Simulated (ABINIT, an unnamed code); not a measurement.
# Quasiparticle gap of Ca2H6Os (Fm-3m) in ABINIT, part 3 of 3

Wanted: ground state, empty states, screening and self-energy for Ca2H6Os (Fm-3m).

ABINIT 10.8.3.22 (patched build); PBEsol and many-body steps on it, plane waves. Known limits of the many-body steps: not at the basis limit; no spin polarisation; d states lean on the start; no spin-orbit coupling; coarse k mesh.

So far. Step 4 (Empty states on the mesh, 2×2×2 mesh, 190 bands): On this mesh the gap is 2.604 eV. Step 5 (Screening, 2×2×2 mesh, 174 bands, screening to 176.9 eV): Local fields lower ε∞ by 17 %. On a Γ-centred mesh this coarse the value itself is usually too large, while a short band sum pulls it down.

## 6. Self-energy, 2×2×2 mesh, 174 bands, screening to 176.9 eV

The self-energy is evaluated for the states that the input lists, and the levels follow from it, in one-shot runs by the linearised quasiparticle equation.

This step: G0W0 on PBEsol, plane waves, norm-conserving pseudopotentials.

Input file run.abi:

```
acell 3*1.0 Angstrom
rprim 
  0.000000000000 3.614821300000 3.614821300000
  3.614821300000 0.000000000000 3.614821300000
  3.614821300000 3.614821300000 0.000000000000
ntypat 3
znucl 20 1 76
natom 9
typat 1 1 2 2 2 2 2 2 3
xred 
  0.250000000000 0.250000000000 0.250000000000
  0.750000000000 0.750000000000 0.750000000000
  0.762819760000 0.237180240000 0.237180240000
  0.237180240000 0.762819760000 0.762819760000
  0.237180240000 0.762819760000 0.237180240000
  0.762819760000 0.237180240000 0.762819760000
  0.237180240000 0.237180240000 0.762819760000
  0.762819760000 0.762819760000 0.237180240000
  0.000000000000 0.000000000000 0.000000000000
pp_dirpath "pseudos"
pseudos "Ca.upf, H.upf, Os.upf"
ecut 33
ngkpt 2 2 2
nshiftk 1
shiftk 0 0 0
kptopt 1
chksymbreak 0
istwfk *1
occopt 1
irdwfk 1
optdriver 4
nband 174
gwcalctyp 0
ecutsigx 33
symsigma 1
nkptgw 2
kptgw 
  0.5000000000 0.5000000000 0.0000000000
  0.0000000000 0.0000000000 0.0000000000
bdgw 
  20 23
  19 23
ecuteps 6.5
irdscr 1
ppmodel 1
indata_prefix "in"
outdata_prefix "out"
tmpdata_prefix "tmp"
```

The run is started by

```sh
$ abinit run.abi > log
```

Numbers of over 12 decimals in the logs are rounded to 6 here.

The log of the run:

```text
.Version 10.8.3.22 of ABINIT. v10.8.2 released Aug 2026.

 Symmetries : space group Fm -3 m (#225); Bravais cF (face-center cubic)
[... echo of the input left out ...]
== DATASET  1 ==================================================================
-   mpi_nproc: 1, omp_nthreads: -1 (-1 if OMP is not activated)

--- !DatasetInfo
iteration_state: {dtset: 1, }
dimensions: {natom: 9, nkpt: 3, mband: 174, nsppol: 1, nspinor: 1, nspden: 1, mpw: 5817, }
cutoff_energies: {ecut:  33.0, pawecutdg:  -1.0, }
electrons: {nelect:   4.20000000E+01, charge:   0.00000000E+00, occopt:   1.00000000E+00, tsmear:   1.00000000E-02, }

 SIGMA: Calculation of the GW corrections

 Based on a program developped by R.W. Godby, V. Olevano, G. Onida, and L. Reining.
 Incorporated in ABINIT by V. Olevano, G.-M. Rignanese, and M. Torrent.
.Using double precision arithmetic ; gwpc =  8

[... cell and pseudopotentials left out ...]
--------------------------------------------------------------------------------

 ==== K-mesh for the wavefunctions ====
 Number of points in the irreducible wedge :     3
[... list of points left out ...]
 Together with 48 symmetry operations and time-reversal symmetry
 yields     8 points in the full Brillouin Zone.

 ==== Q-mesh for screening function ====
 Number of points in the irreducible wedge :     3
[... list of points left out ...]
 Together with 48 symmetry operations and time-reversal symmetry
 yields     8 points in the full Brillouin Zone.

 vcoul_init : cutoff-mode = AUXILIARY_FUNCTION
 q-points for optical limit:   1
     1)      0.000010    0.000020    0.000030
 setmesh: FFT mesh size selected  =    50x   50x   50
          total number of points  =       125000

 Number of electrons calculated from density =   42.0000; Expected =   42.0000
 average of density, n =  0.065881
 r_s =    1.5360
 omega_plasma =   24.7592 [eV]

 === KS Band Gaps ===
  >>>> For spin  1
   Minimum direct gap =   2.6043 [eV], located at k-point      :   0.5000  0.5000  0.0000
   Fundamental gap    =   2.6043 [eV], Top of valence bands at :   0.5000  0.5000  0.0000
                                       Bottom of conduction at :   0.5000  0.5000  0.0000
 SIGMA fundamental parameters:
 PLASMON POLE MODEL  1
 number of plane-waves for SigmaX                 5817
 number of plane-waves for SigmaC and W            531
 number of plane-waves for wavefunctions          5817
 number of bands                                   174
 number of independent spin polarizations            1
 number of spinorial components                      1
 number of k-points in IBZ                           3
 number of q-points in IBZ                           3
 number of symmetry operations                      48
 number of k-points in BZ                            8
 number of q-points in BZ                            8
 number of frequencies for dSigma/dE                 9
 frequency step for dSigma/dE [eV]                0.25
 number of omega for Sigma on real axis              0
 max omega for Sigma on real axis  [eV]           0.00
 zcut for avoiding poles [eV]                     0.10

 EPSILON^-1 parameters (SCR file):
 dimension of the eps^-1 matrix on file            531
 dimension of the eps^-1 matrix used               531
 number of plane-waves for wavefunctions          5817
 number of bands                                   174
 number of q-points in IBZ                           3
 number of frequencies                               2
 number of real frequencies                          1
 number of imag frequencies                          1

 matrix elements of self-energy operator (all in [eV])

 Perturbative Calculation

--- !SelfEnergy_ee
iteration_state: {dtset: 1, }
kpoint     : [   0.500,    0.500,    0.000, ]
spin       : 1
KS_gap     :    2.604
QP_gap     :    3.878
Delta_QP_KS:    1.274
data: !SigmaeeData |
     Band     E0 <VxcDFT>   SigX SigC(E0)      Z dSigC/dE  Sig(E)    E-E0       E
       20   4.616 -17.054 -19.640   2.682   0.792  -0.262 -16.978   0.076   4.693
       21   4.616 -17.054 -19.640   2.682   0.792  -0.262 -16.978   0.076   4.693
       22   7.221 -13.746  -8.661  -3.447   0.824  -0.214 -12.396   1.350   8.571
       23   8.171 -12.329  -6.155  -4.150   0.828  -0.208 -10.654   1.675   9.846

--- !SelfEnergy_ee
iteration_state: {dtset: 1, }
kpoint     : [   0.000,    0.000,    0.000, ]
spin       : 1
KS_gap     :    4.543
QP_gap     :    6.504
Delta_QP_KS:    1.961
data: !SigmaeeData |
     Band     E0 <VxcDFT>   SigX SigC(E0)      Z dSigC/dE  Sig(E)    E-E0       E
       19   4.447 -16.649 -19.388   2.697   0.792  -0.262 -16.682  -0.033   4.413
       20   4.447 -16.649 -19.388   2.697   0.792  -0.262 -16.682  -0.033   4.413
       21   4.447 -16.649 -19.388   2.697   0.792  -0.262 -16.682  -0.033   4.413
       22   8.990 -14.735  -8.063  -4.308   0.815  -0.226 -12.807   1.928  10.918
       23   8.990 -14.735  -8.063  -4.308   0.815  -0.226 -12.807   1.928  10.918

== END DATASET(S) ==============================================================
================================================================================

 -outvars: echo values of variables after computation  --------
           etotal      0.0000000000E+00
            nband         174
             nkpt           3
          spgroup         225
 [... the other variables as echoed above ...]

 Calculation completed.
```

This step gave:

| Item | Value |
| --- | --- |
| G0W0 gap on the points computed | 3.878 eV |
| starting gap on the mesh | 2.604 eV |
| k of the valence top | 0.5, 0.5, 0 |
| k of the conduction bottom | 0.5, 0.5, 0 |
| Z at the valence top | 0.792 |
| Z at the conduction bottom | 0.824 |
| least direct G0W0 gap on the computed points | 3.878 eV |

The gap on the mesh goes from 2.60 eV to 3.88 eV, a correction of +1.27 eV.

Limits: finite bands, cutoff and mesh; no spin polarisation; d states lean on the start; no spin-orbit coupling; coarse k mesh. v1 is the top filled band, c1 the lowest empty one. Levels before and after the correction, in eV, zero at the valence-band top of each column:

```
           conduction bottom  valence top
Kohn-Sham               2.60         0.00
     G0W0               3.88         0.00
```

```
                       level  energy (eV)
Kohn-Sham  (0.5 0.5 0) v2-v1        0.000
Kohn-Sham     (0.5 0.5 0) c1        2.604
Kohn-Sham     (0.5 0.5 0) c2        3.554
     G0W0  (0.5 0.5 0) v2-v1        0.000
     G0W0     (0.5 0.5 0) c1        3.878
     G0W0     (0.5 0.5 0) c2        5.153
```

## 8. Summary of results

```
PBEsol gap           : 2.60 eV, indirect (only 9 meV under the direct gap)
G0W0 gap on the mesh : 3.88 eV
GW settings          : 2×2×2 mesh, 174 bands, screening to 176.9 eV, Godby-Needs plasmon pole
known limits         : not at the basis limit; no spin polarisation; d states lean on the start; no spin-orbit coupling; coarse k mesh
```

**Reading.** G0W0 moves the gap on the mesh from 2.60 eV to 3.88 eV (+1.27 eV), with Z of 0.79 and 0.82 at the edges. Local fields lower the RPA ε∞ on this mesh from 5.74 to 4.74; a Γ-centred mesh this coarse tends to raise both, most where the direct gap is narrow, while a short band sum lowers them. Only 2 of the mesh's irreducible points were corrected, so a valley elsewhere could overtake. Bands and cutoff are finite, so the gap is not at the basis limit. The miss can reach some tenths of an eV and take either sign; the mesh is an error of its own. In the G0W0 run levels were corrected at 2 k points alone, so a gap called «on the mesh» is the least over those, and an edge elsewhere would be missed. The 2×2×2 mesh is coarse for this cell, which bears on the long-range parts of exchange and screening. The runs have no spin polarisation. For a closed low-spin shell that is the natural state; where a d or f shell is open it is a constraint, and the gap is then not the crystal's own. With d states at the gap, one-shot GW leans hard on its start. The many-body steps are scalar-relativistic: spin-orbit coupling is not in them.

[Paths, hosts, dates, memory and timing lines, banners, echoed tables and standing remarks are left out of the program output.]

[Logs are printed without paths, hosts, clocks, repeated set-up lines and the standing remarks that a program may print on its own settings, such as how far it seeks lower states.]

[Runs of the session that timed out or met a known fault of the program may be left out.]

[Hosts, paths, dates, database ids (printed as entryN), source tags and the programs' standing remarks are cut or masked in the printed files.]

[G0W0 gaps are taken among the corrected bands and points alone; a level outside them can change the order at an edge.]

[Where the unnamed code stands beside ABINIT at settings called matched, ABINIT's density can come from a denser mesh and the files from another edition; pairs whose starting gaps differed by over 0.03 eV were left out, so agreement reads better than it is.]
